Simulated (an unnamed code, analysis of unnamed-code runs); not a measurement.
# Ge3N4 (P6_3/m), nudged elastic band: V_N hop (2.9 Å) (q = +3), part 3 of 4

Wanted: path and barrier of a jump of N in Ge3N4 (P6_3/m) at charge +3. The case: V_N hop (2.9 Å), in a cell of 56 host atoms with 1 N taken out.

unnamed code; plane-wave PAW DFT, PBEsol; nudged elastic band between two relaxed defect structures at fixed charge in a uniform background.

So far. Step 3 (Relaxation of the end point, charge +3): Among the atoms that came to bonding distance: Ge31–N40 1.83 Å (from 2.42); Ge34–N38 2.05 Å (from 3.15).

## 4. Nudged elastic band, charge +3

5 movable images are laid between the ends on a pair-potential path, which keeps atoms from colliding in the first guess. Each image feels the true force across the path and a spring force along it. The highest image is set to climb to the top of the path.

This step: plane-wave PAW DFT, PBEsol; nudged elastic band between two relaxed defect structures at fixed charge in a uniform background.

Contents of qp3.neb/input.yaml:

```yaml
crystal:
  lattice:
    - [8.05628999, -3.0e-08, 0.0]
    - [-4.02814497, 6.97695181, 0.0]
    - [0.0, 0.0, 12.33873077]
  atoms:
    - { symbol: Ge, position: [0.83082457, 0.23817886, 0.18595384] }
    - { symbol: Ge, position: [0.59380895, 0.83026419, 0.0623438] }
    - { symbol: Ge, position: [0.23639438, 0.40552661, 0.06237025] }
    - { symbol: Ge, position: [0.76276464, 0.59305674, 0.18598394] }
    - { symbol: Ge, position: [0.4078087, 0.16993114, 0.18598478] }
    - { symbol: Ge, position: [0.16892988, 0.76285633, 0.06236825] }
    - { symbol: "N", position: [0.66730977, 0.33400591, 0.19091596] }
    - { symbol: "N", position: [0.33285286, 0.66592524, 0.06237052] }
    - { symbol: "N", position: [0.66748903, 0.97399669, 0.18768261] }
    - { symbol: "N", position: [0.69588901, 0.67004245, 0.06235967] }
    - { symbol: "N", position: [0.97471725, 0.30492594, 0.06236677] }
    - { symbol: "N", position: [0.02540829, 0.69419824, 0.18785146] }
    - { symbol: "N", position: [0.33194676, 0.02612531, 0.06236118] }
    - { symbol: "N", position: [0.30554827, 0.33093178, 0.18786363] }
    - { symbol: Ge, position: [0.8387824, 0.25323312, 0.43258401] }
    - { symbol: Ge, position: [0.59115696, 0.83130665, 0.31101264] }
    - { symbol: Ge, position: [0.23963274, 0.40777521, 0.31117842] }
    - { symbol: Ge, position: [0.74757523, 0.58693177, 0.4327829] }
    - { symbol: Ge, position: [0.41459035, 0.16132561, 0.43265115] }
    - { symbol: Ge, position: [0.16787696, 0.75912763, 0.31125156] }
    - { symbol: "N", position: [0.66714838, 0.33441887, 0.44225492] }
    - { symbol: "N", position: [0.33266166, 0.66555825, 0.33475692] }
    - { symbol: "N", position: [0.68375879, 0.98582177, 0.43476665] }
    - { symbol: "N", position: [0.68381904, 0.66355735, 0.31043016] }
    - { symbol: "N", position: [0.979976, 0.31708948, 0.31057499] }
    - { symbol: "N", position: [0.01393164, 0.69893006, 0.43552253] }
    - { symbol: "N", position: [0.33807914, 0.02063998, 0.31038289] }
    - { symbol: "N", position: [0.29904615, 0.31271739, 0.43536581] }
    - { symbol: Ge, position: [0.83889958, 0.25337654, 0.69208946] }
    - { symbol: Ge, position: [0.67165839, 0.87872051, 0.56235365] }
    - { symbol: Ge, position: [0.20369666, 0.32427667, 0.56236393] }
    - { symbol: Ge, position: [0.74751617, 0.58689714, 0.69189702] }
    - { symbol: Ge, position: [0.41462314, 0.16140936, 0.69208459] }
    - { symbol: Ge, position: [0.12137055, 0.79454959, 0.56235211] }
    - { symbol: "N", position: [0.66718686, 0.33442853, 0.68234645] }
    - { symbol: "N", position: [0.68374187, 0.98587694, 0.68988166] }
    - { symbol: "N", position: [0.68551648, 0.66535003, 0.56233397] }
    - { symbol: "N", position: [0.97794128, 0.31348752, 0.56233151] }
    - { symbol: "N", position: [0.01395635, 0.69843228, 0.68907212] }
    - { symbol: "N", position: [0.336916, 0.02184191, 0.56235565] }
    - { symbol: "N", position: [0.29978841, 0.31355503, 0.6892505] }
    - { symbol: Ge, position: [0.83093205, 0.23832445, 0.93874511] }
    - { symbol: Ge, position: [0.59122881, 0.83145593, 0.8136573] }
    - { symbol: Ge, position: [0.23978534, 0.40788355, 0.81355237] }
    - { symbol: Ge, position: [0.76267697, 0.59307427, 0.93873398] }
    - { symbol: Ge, position: [0.40782755, 0.16988003, 0.93875639] }
    - { symbol: Ge, position: [0.16777823, 0.75905908, 0.81344661] }
    - { symbol: "N", position: [0.66730416, 0.33403845, 0.9333099] }
    - { symbol: "N", position: [0.33267946, 0.66563622, 0.79014029] }
    - { symbol: "N", position: [0.66728176, 0.97411258, 0.93704302] }
    - { symbol: "N", position: [0.68416973, 0.66397333, 0.81424914] }
    - { symbol: "N", position: [0.98010836, 0.31705067, 0.81410015] }
    - { symbol: "N", position: [0.02535516, 0.69398927, 0.93685193] }
    - { symbol: "N", position: [0.33779559, 0.02061375, 0.81428957] }
    - { symbol: "N", position: [0.30577509, 0.33111118, 0.93686429] }
total_charge: 3
basis:
  ecutwfc: 420
  xc_grid: 2
hamiltonian:
  xc: pbesol
kpoints:
  mp_grid: { grid: [1, 1, 1], shift: [0.25, 0.25, 0.25] }
scf:
  occupations: { method: fermi_dirac, width: 0.01 }
  max_iter: 150
output:
  forces: true
neb:
  images: 5
  f_tol: 0.04
  climbing: true
  initial_path: idpp
  max_iterations: 45
  order_check: true
  final_atoms:
    - { symbol: Ge, position: [0.8304837, 0.23918688, 0.18618162] }
    - { symbol: Ge, position: [0.59377424, 0.83117484, 0.06233645] }
    - { symbol: Ge, position: [0.23594096, 0.40658674, 0.0623321] }
    - { symbol: Ge, position: [0.76373598, 0.59628726, 0.1869377] }
    - { symbol: Ge, position: [0.40770048, 0.16939405, 0.18130306] }
    - { symbol: Ge, position: [0.16645754, 0.75680386, 0.06233948] }
    - { symbol: "N", position: [0.66609816, 0.33548626, 0.19287489] }
    - { symbol: "N", position: [0.3336323, 0.66552862, 0.06232199] }
    - { symbol: "N", position: [0.66986251, 0.97576101, 0.18718397] }
    - { symbol: "N", position: [0.69410638, 0.66895364, 0.06233997] }
    - { symbol: "N", position: [0.97455847, 0.31134175, 0.06238136] }
    - { symbol: "N", position: [0.02529547, 0.69465739, 0.18843053] }
    - { symbol: "N", position: [0.33288896, 0.0202099, 0.06226816] }
    - { symbol: "N", position: [0.30214548, 0.32623021, 0.18635235] }
    - { symbol: Ge, position: [0.8399389, 0.24179537, 0.43536167] }
    - { symbol: Ge, position: [0.59351693, 0.83455474, 0.31132821] }
    - { symbol: Ge, position: [0.23668179, 0.40550735, 0.30888163] }
    - { symbol: Ge, position: [0.76829367, 0.61027439, 0.43709694] }
    - { symbol: Ge, position: [0.43606269, 0.19682679, 0.4091034] }
    - { symbol: Ge, position: [0.16845113, 0.7571405, 0.31213367] }
    - { symbol: "N", position: [0.6794572, 0.34476518, 0.44460273] }
    - { symbol: "N", position: [0.33441721, 0.66420973, 0.31880771] }
    - { symbol: "N", position: [0.66682964, 0.98200077, 0.43866646] }
    - { symbol: "N", position: [0.6930894, 0.67125229, 0.31275261] }
    - { symbol: "N", position: [0.97719807, 0.31166451, 0.3113903] }
    - { symbol: "N", position: [0.03006669, 0.70755847, 0.44019912] }
    - { symbol: "N", position: [0.3399503, 0.0206877, 0.30581853] }
    - { symbol: "N", position: [0.29567782, 0.30957657, 0.43486005] }
    - { symbol: Ge, position: [0.839945, 0.2417928, 0.68935227] }
    - { symbol: Ge, position: [0.59576956, 0.83830086, 0.56234064] }
    - { symbol: Ge, position: [0.26900987, 0.40693363, 0.56232131] }
    - { symbol: Ge, position: [0.76822761, 0.61019796, 0.68757288] }
    - { symbol: Ge, position: [0.4357361, 0.19662051, 0.71536088] }
    - { symbol: Ge, position: [0.10838568, 0.63987992, 0.56234866] }
    - { symbol: "N", position: [0.67930644, 0.34465781, 0.6802769] }
    - { symbol: "N", position: [0.66713718, 0.98197984, 0.68601114] }
    - { symbol: "N", position: [0.68395646, 0.66626694, 0.56233438] }
    - { symbol: "N", position: [0.99755282, 0.34825889, 0.56237308] }
    - { symbol: "N", position: [0.02998697, 0.7074793, 0.68446848] }
    - { symbol: "N", position: [0.34039256, -0.33939282, 0.56227132] }
    - { symbol: "N", position: [0.29569402, 0.30984816, 0.68982121] }
    - { symbol: Ge, position: [0.83054483, 0.23919544, 0.93850707] }
    - { symbol: Ge, position: [0.5935615, 0.83460465, 0.81335018] }
    - { symbol: Ge, position: [0.23675635, 0.40564315, 0.81580327] }
    - { symbol: Ge, position: [0.76374732, 0.5962971, 0.93772441] }
    - { symbol: Ge, position: [0.40783556, 0.16944574, 0.9432582] }
    - { symbol: Ge, position: [0.16843752, 0.75714698, 0.81254493] }
    - { symbol: "N", position: [0.66623315, 0.33554272, 0.93196811] }
    - { symbol: "N", position: [0.33446345, 0.66433748, 0.80583887] }
    - { symbol: "N", position: [0.66994916, 0.9757686, 0.93750959] }
    - { symbol: "N", position: [0.6929933, 0.6711661, 0.81194652] }
    - { symbol: "N", position: [0.97726, 0.31178334, 0.81333956] }
    - { symbol: "N", position: [0.0253226, 0.69482832, 0.93620226] }
    - { symbol: "N", position: [0.34028028, 0.02065254, 0.81873971] }
    - { symbol: "N", position: [0.30204415, 0.32612818, 0.93829934] }
```

Started as:

```sh
$ dft run input.yaml --threads 4 --pin off --max-ram 14131MiB --backend cpu --events-out ev --progress --plain --runs-dir out
```

Numbers of over 12 decimals in the logs are rounded to 6 here.

Log:

```text
[...]
Warning: neb: disabling space-group detection — the band's intermediate images generally break the endpoint symmetry, so the full k-mesh is solved, and no spatial operation symmetrises the density, except that a semilocal band can use its path's symmetry [...]
[...]
parallel-image band execution: 4 concurrent image workers
NEB image 0
Crystal: 55 atoms, lattice volume = 693.540 Å³
Basis set: ecut = 420 eV, 13655 PW (Γ), exchange–correlation on 108×108×180 points (8 copies of the dense FFT grid, shifted against one another)
Bands: 299, of which v1, the nominal top of the filled ones, is band 244 counted from 1 (243 counted from 0)
Symmetry: 1 space group operations
k-points: 1
[...]
SCF iter   1: F=—  HF=-113852.182768 eV  |F-HF|=—  |Δ(HF+E_count)|=         —  Δρ=2.24e-2  dr2=3.49e0  ethr=1.77e-3  ⟨swp⟩=6.0  Hψ=1061  notcnv=0  defer=30
[...]
SCF iter  11: F=-113850.747073 eV  HF=-113850.747073 eV  |F-HF|=2.22e-7  |Δ(HF+E_count)|=   4.91e-7  Δρ=2.17e-6  dr2=5.54e-8  ethr=2.05e-11  ⟨swp⟩=4.0  Hψ=888  notcnv=0
SCF 1 converged in 11 iterations: F = -113850.747073 eV  dr2 = 5.54e-8
[...]
NSCF: frozen V_eff on 1 k-points
NEB image 6
SCF iter   1: F=—  HF=-113851.700173 eV  |F-HF|=—  |Δ(HF+E_count)|=         —  Δρ=2.30e-2  dr2=4.56e0  ethr=1.77e-3  ⟨swp⟩=6.0  Hψ=1062  notcnv=0  defer=29
[...]
SCF iter  11: F=-113849.959271 eV  HF=-113849.959271 eV  |F-HF|=3.11e-7  |Δ(HF+E_count)|=   9.71e-7  Δρ=2.76e-6  dr2=8.50e-8  ethr=2.05e-11  ⟨swp⟩=3.0  Hψ=971  notcnv=0
SCF 2 converged in 11 iterations: F = -113849.959271 eV  dr2 = 8.50e-8
[...]
NEB end point (image 0): max|allowed force component| = 1.889e-2 eV/Å (the criterion of neb.relax_end_points is 1.000e-2)
NEB end point (image 6): max|allowed force component| = 1.116e-2 eV/Å (the criterion of neb.relax_end_points is 1.000e-2)
NEB image 1
SCF iter   1: F=—  HF=-113850.567761 eV  |F-HF|=—  |Δ(HF+E_count)|=         —  Δρ=2.26e-2  dr2=3.86e0  ethr=1.77e-3  ⟨swp⟩=6.0  Hψ=1060  notcnv=0  defer=30
[...]
SCF iter  12: F=-113849.054674 eV  HF=-113849.054674 eV  |F-HF|=6.48e-9  |Δ(HF+E_count)|=   3.25e-7  Δρ=2.74e-6  dr2=6.39e-8  ethr=2.05e-11  ⟨swp⟩=4.0  Hψ=883  notcnv=0
SCF 3 converged in 12 iterations: F = -113849.054674 eV  dr2 = 6.39e-8
NEB image 2
SCF iter   1: F=—  HF=-113848.267319 eV  |F-HF|=—  |Δ(HF+E_count)|=         —  Δρ=2.32e-2  dr2=4.77e0  ethr=1.77e-3  ⟨swp⟩=7.0  Hψ=1060  notcnv=0  defer=31
[...]
SCF iter  12: F=-113846.572378 eV  HF=-113846.572378 eV  |F-HF|=4.03e-8  |Δ(HF+E_count)|=   5.37e-7  Δρ=3.31e-6  dr2=9.80e-8  ethr=2.05e-11  ⟨swp⟩=4.0  Hψ=914  notcnv=0
SCF 4 converged in 12 iterations: F = -113846.572378 eV  dr2 = 9.80e-8
NEB image 3
SCF iter   1: F=—  HF=-113847.071518 eV  |F-HF|=—  |Δ(HF+E_count)|=         —  Δρ=2.44e-2  dr2=6.11e0  ethr=1.77e-3  ⟨swp⟩=6.0  Hψ=1152  notcnv=0
[...]
SCF iter  13: F=-113845.150158 eV  HF=-113845.150158 eV  |F-HF|=8.89e-9  |Δ(HF+E_count)|=   2.60e-7  Δρ=2.82e-6  dr2=8.91e-8  ethr=2.05e-11  ⟨swp⟩=3.0  Hψ=1035  notcnv=0
SCF 5 converged in 13 iterations: F = -113845.150158 eV  dr2 = 8.91e-8
NEB image 4
SCF iter   1: F=—  HF=-113847.572971 eV  |F-HF|=—  |Δ(HF+E_count)|=         —  Δρ=2.37e-2  dr2=5.66e0  ethr=1.77e-3  ⟨swp⟩=6.0  Hψ=1148  notcnv=0
[...]
SCF iter  15: F=-113845.624043 eV  HF=-113845.624043 eV  |F-HF|=1.29e-8  |Δ(HF+E_count)|=   3.92e-8  Δρ=1.65e-6  dr2=3.09e-8  ethr=2.05e-11  ⟨swp⟩=2.0  Hψ=892  notcnv=0
SCF 6 converged in 15 iterations: F = -113845.624043 eV  dr2 = 3.09e-8
NEB image 5
SCF iter   1: F=—  HF=-113849.847336 eV  |F-HF|=—  |Δ(HF+E_count)|=         —  Δρ=2.34e-2  dr2=5.33e0  ethr=1.77e-3  ⟨swp⟩=6.0  Hψ=1060  notcnv=0  defer=30
[...]
SCF iter  12: F=-113847.898942 eV  HF=-113847.898942 eV  |F-HF|=1.76e-7  |Δ(HF+E_count)|=   4.38e-7  Δρ=2.87e-6  dr2=8.74e-8  ethr=2.05e-11  ⟨swp⟩=4.0  Hψ=913  notcnv=0
SCF 7 converged in 12 iterations: F = -113847.898942 eV  dr2 = 8.74e-8
NEB iter   1: max|band force component| = 5.663e0 eV/Å  barrier→ = 5.5969 eV  barrier← = 4.8091 eV  Δτ_max = 0.1964 Å  (86 SCF iters)
[... from here on, the SCF cycles and remarks between the steps are left out ...]
NEB iter   2: max|band force component| = 2.773e0 eV/Å  barrier→ = 3.8177 eV  barrier← = 3.0299 eV  Δτ_max = 0.1968 Å  (55 SCF iters)
NEB iter   3: max|band force component| = 4.563e0 eV/Å  barrier→ = 3.7385 eV  barrier← = 2.9507 eV  Δτ_max = 0.1012 Å  (55 SCF iters)
NEB iter   4: max|band force component| = 8.732e-1 eV/Å  barrier→ = 3.3341 eV  barrier← = 2.5463 eV  Δτ_max = 0.0852 Å  (48 SCF iters)
NEB iter   5: max|band force component| = 9.217e-1 eV/Å  barrier→ = 3.2841 eV  barrier← = 2.4963 eV  CI = image 4  Δτ_max = 0.1655 Å  (44 SCF iters)
NEB iter   6: max|band force component| = 6.829e-1 eV/Å  barrier→ = 3.2798 eV  barrier← = 2.4920 eV  CI = image 4  Δτ_max = 0.0513 Å  (50 SCF iters)
NEB iter   7: max|band force component| = 2.738e-1 eV/Å  barrier→ = 3.2508 eV  barrier← = 2.4630 eV  CI = image 4  Δτ_max = 0.0523 Å  (41 SCF iters)
[...]
SCF converged after 7 iterations
Free energy (F): -113847.543487 eV
[...]
Internal energy: -113847.543487 eV  (E = F + TS)
E sigma→0 (E₀):  -113847.543487 eV
Fermi energy:    8.836192 eV
[...]
--- Forces (eV/Å), atoms counted from 1 ---
  atom   1  Ge    -0.00003611     0.00234820     0.00055026
  atom   2  Ge     0.00105865     0.00004172    -0.00395160
  [... 16 atoms left out ...]
  atom  19  Ge    -0.00465272    -0.01318327     0.00672969
  [... 3 atoms left out ...]
  atom  23  N     -0.00345106     0.00079607    -0.00075069
  [... 2 atoms left out ...]
  atom  26  N     -0.00048132    -0.00007530     0.00126851
  [... 3 atoms left out ...]
  atom  30  Ge     0.01411234     0.00333341    -0.01748092
  [... 2 atoms left out ...]
  atom  33  Ge    -0.00099397    -0.02092919    -0.01044436
  atom  34  Ge     0.00602136     0.00265855    -0.02062552
  [... 1 atom left out ...]
  atom  36  N     -0.00384837     0.00298184     0.00123013
  [... 2 atoms left out ...]
  atom  39  N      0.00019074     0.00631849     0.00040859
  atom  40  N     -0.02526424    -0.01252984     0.03481332
  [... 8 atoms left out ...]
  atom  49  N      0.00032092    -0.00077588     0.01027342
  [... 6 atoms left out ...]
  max |Σ_I F_I| component: 2.88e-5 eV/Å
--- Band table (eV) ---
[...]
this run last wrote the band of iteration 14 to <dir>
--- NEB band (7 images, 14 band iterations, 1052 SCF iterations) ---
  forward barrier  = 3.203586 eV
  backward barrier = 2.415784 eV
  lagrangian_above_aufbau_ev (what the smearing adds, to first order; not taken off the barriers): saddle image -0.000000 eV, end points -0.000000 and -0.000000 eV
  climbing image's point = of a kind that is not told: the force calls were inconclusive, a negative curvature could not be distinguished from the path's own, the only one lies far off the path, or fixed occupations may fill a level only in part (lowest [...]
  energies are F+E_penalty+E_count in eV, relative to image 0
  image     s (Å)  Δ vs image 0  max|band force component| (eV/Å)
      0    0.0000      0.000000                                 —
      1    0.7443      0.407890                          4.977e-3
      2    1.4887      1.355157                          1.355e-2
      3    2.2332      2.327658                          9.368e-3
  *   4    2.9776      3.203586                          3.467e-2
      5    3.8254      1.386000                          1.612e-2
      6    4.6732      0.787802                                 —
  climbing-image geometry (image 4):
  cell:  # Å, volume = 693.5397 Å³
    - [8.05628999, -3.0e-8, 0.0]
    - [-4.02814497, 6.97695181, 0.0]
    - [0.0, 0.0, 12.33873077]
  atoms:
    - { symbol: Ge, position: [0.832086, 0.239576, 0.186576] }
    - { symbol: Ge, position: [0.593808, 0.830256, 0.062652] }
    - { symbol: Ge, position: [0.235519, 0.404816, 0.062342] }
    - { symbol: Ge, position: [0.760077, 0.591994, 0.187133] }
    - { symbol: Ge, position: [0.406812, 0.166622, 0.182992] }
    - { symbol: Ge, position: [0.164401, 0.756635, 0.062711] }
    - { symbol: N, position: [0.665170, 0.332012, 0.193509] }
    - { symbol: N, position: [0.332479, 0.664726, 0.061589] }
    - { symbol: N, position: [0.672711, 0.975112, 0.187904] }
    - { symbol: N, position: [0.690708, 0.665108, 0.062620] }
    - { symbol: N, position: [0.974773, 0.311287, 0.062522] }
    - { symbol: N, position: [0.022795, 0.695127, 0.189056] }
    - { symbol: N, position: [0.332749, 0.019710, 0.062304] }
    - { symbol: N, position: [0.300736, 0.323299, 0.186115] }
    - { symbol: Ge, position: [0.855151, 0.253822, 0.435079] }
    - { symbol: Ge, position: [0.597217, 0.838603, 0.313735] }
    - { symbol: Ge, position: [0.244068, 0.409084, 0.308803] }
    - { symbol: Ge, position: [0.743990, 0.594222, 0.436534] }
    - { symbol: Ge, position: [0.426956, 0.175184, 0.417196] }
    - { symbol: Ge, position: [0.158336, 0.750560, 0.315941] }
    - { symbol: N, position: [0.673771, 0.333722, 0.447298] }
    - { symbol: N, position: [0.334804, 0.666394, 0.328201] }
    - { symbol: N, position: [0.712624, 0.991005, 0.437009] }
    - { symbol: N, position: [0.672600, 0.655043, 0.310852] }
    - { symbol: N, position: [0.985876, 0.327666, 0.309279] }
    - { symbol: N, position: [0.005871, 0.703866, 0.439809] }
    - { symbol: N, position: [0.335858, 0.013913, 0.306872] }
    - { symbol: N, position: [0.295004, 0.304163, 0.435027] }
    - { symbol: Ge, position: [0.854953, 0.254074, 0.690032] }
    - { symbol: Ge, position: [0.599364, 0.862321, 0.562539] }
    - { symbol: Ge, position: [0.296665, 0.420124, 0.562113] }
    - { symbol: Ge, position: [0.744647, 0.595305, 0.688684] }
    - { symbol: Ge, position: [0.427009, 0.176424, 0.707456] }
    - { symbol: Ge, position: [0.107665, 0.663776, 0.562896] }
    - { symbol: N, position: [0.674490, 0.335049, 0.678891] }
    - { symbol: N, position: [0.709814, 0.991176, 0.688294] }
    - { symbol: N, position: [0.622946, 0.634194, 0.562707] }
    - { symbol: N, position: [1.025137, 0.379995, 0.562697] }
    - { symbol: N, position: [0.006966, 0.705655, 0.685684] }
    - { symbol: N, position: [0.357306, -0.191004, 0.555091] }
    - { symbol: N, position: [0.294747, 0.304893, 0.689546] }
    - { symbol: Ge, position: [0.832061, 0.239683, 0.938510] }
    - { symbol: Ge, position: [0.596711, 0.838870, 0.811556] }
    - { symbol: Ge, position: [0.244172, 0.409869, 0.815651] }
    - { symbol: Ge, position: [0.760023, 0.592328, 0.938068] }
    - { symbol: Ge, position: [0.407126, 0.167109, 0.941810] }
    - { symbol: Ge, position: [0.158427, 0.751595, 0.809695] }
    - { symbol: N, position: [0.665461, 0.332487, 0.931910] }
    - { symbol: N, position: [0.334475, 0.667186, 0.793303] }
    - { symbol: N, position: [0.672270, 0.975220, 0.937333] }
    - { symbol: N, position: [0.672850, 0.655903, 0.814367] }
    - { symbol: N, position: [0.985840, 0.327439, 0.815778] }
    - { symbol: N, position: [0.022864, 0.695633, 0.936223] }
    - { symbol: N, position: [0.336965, 0.014608, 0.817745] }
    - { symbol: N, position: [0.301069, 0.324017, 0.938324] }
```

The job ended after 27 min (4 threads of Arm Neoverse V2, shared host; peak memory 4.9 GiB; 77 min of CPU time).

Images along the path:

| image | path (Å) | energy (eV) | N40: x, y, z (Å) |
| --- | --- | --- | --- |
| 0 | 0.000 | 0.0000 | 2.626, 0.152, 6.939 |
| 1 | 0.744 | 0.4079 | 2.871, -0.047, 6.938 |
| 2 | 1.489 | 1.3552 | 3.134, -0.299, 6.931 |
| 3 | 2.233 | 2.3277 | 3.405, -0.787, 6.887 |
| 4 | 2.978 | 3.2036 | 3.648, -1.333, 6.849 |
| 5 | 3.825 | 1.3860 | 3.958, -2.029, 6.891 |
| 6 | 4.673 | 0.7878 | 4.109, -2.368, 6.938 |

Read from the output:

| Property | Result |
| --- | --- |
| free energy | -113847.5435 eV |
| barrier forward | 3.204 eV |
| barrier backward | 2.416 eV |
| end less start | 0.7878 eV |
| hop length | 2.924 Å |

Track of the atom that was set to move:

| image | x (Å) | y (Å) | z (Å) | nearest neighbour | distance (Å) |
| --- | --- | --- | --- | --- | --- |
| 0 | 2.626 | 0.152 | 6.939 | Ge | 1.786 |
| 1 | 2.871 | -0.047 | 6.938 | Ge | 1.832 |
| 2 | 3.134 | -0.299 | 6.931 | Ge | 1.954 |
| 3 | 3.405 | -0.787 | 6.887 | Ge | 1.876 |
| 4 | 3.648 | -1.333 | 6.849 | Ge | 1.752 |
| 5 | 3.958 | -2.029 | 6.891 | Ge | 1.781 |
| 6 | 4.109 | -2.368 | 6.938 | Ge | 1.791 |

The band met its tolerance of 0.04 eV/Å after 14 iterations, with image 4 on top (the start counts as 0). N40, which moves farthest between the ends, has 3 Ge at 1.79 to 1.87 Å nearest at the start and 2 Ge at 1.75 to 1.78 Å at the top.

(Part 3 of 4 ends here.)

[Logs are printed without paths, hosts, clocks, repeated set-up lines and the standing remarks that a program may print on its own settings, such as how far it seeks lower states.]

[Hosts, paths, dates, database ids (printed as entryN), source tags and the programs' standing remarks are cut or masked in the printed files.]
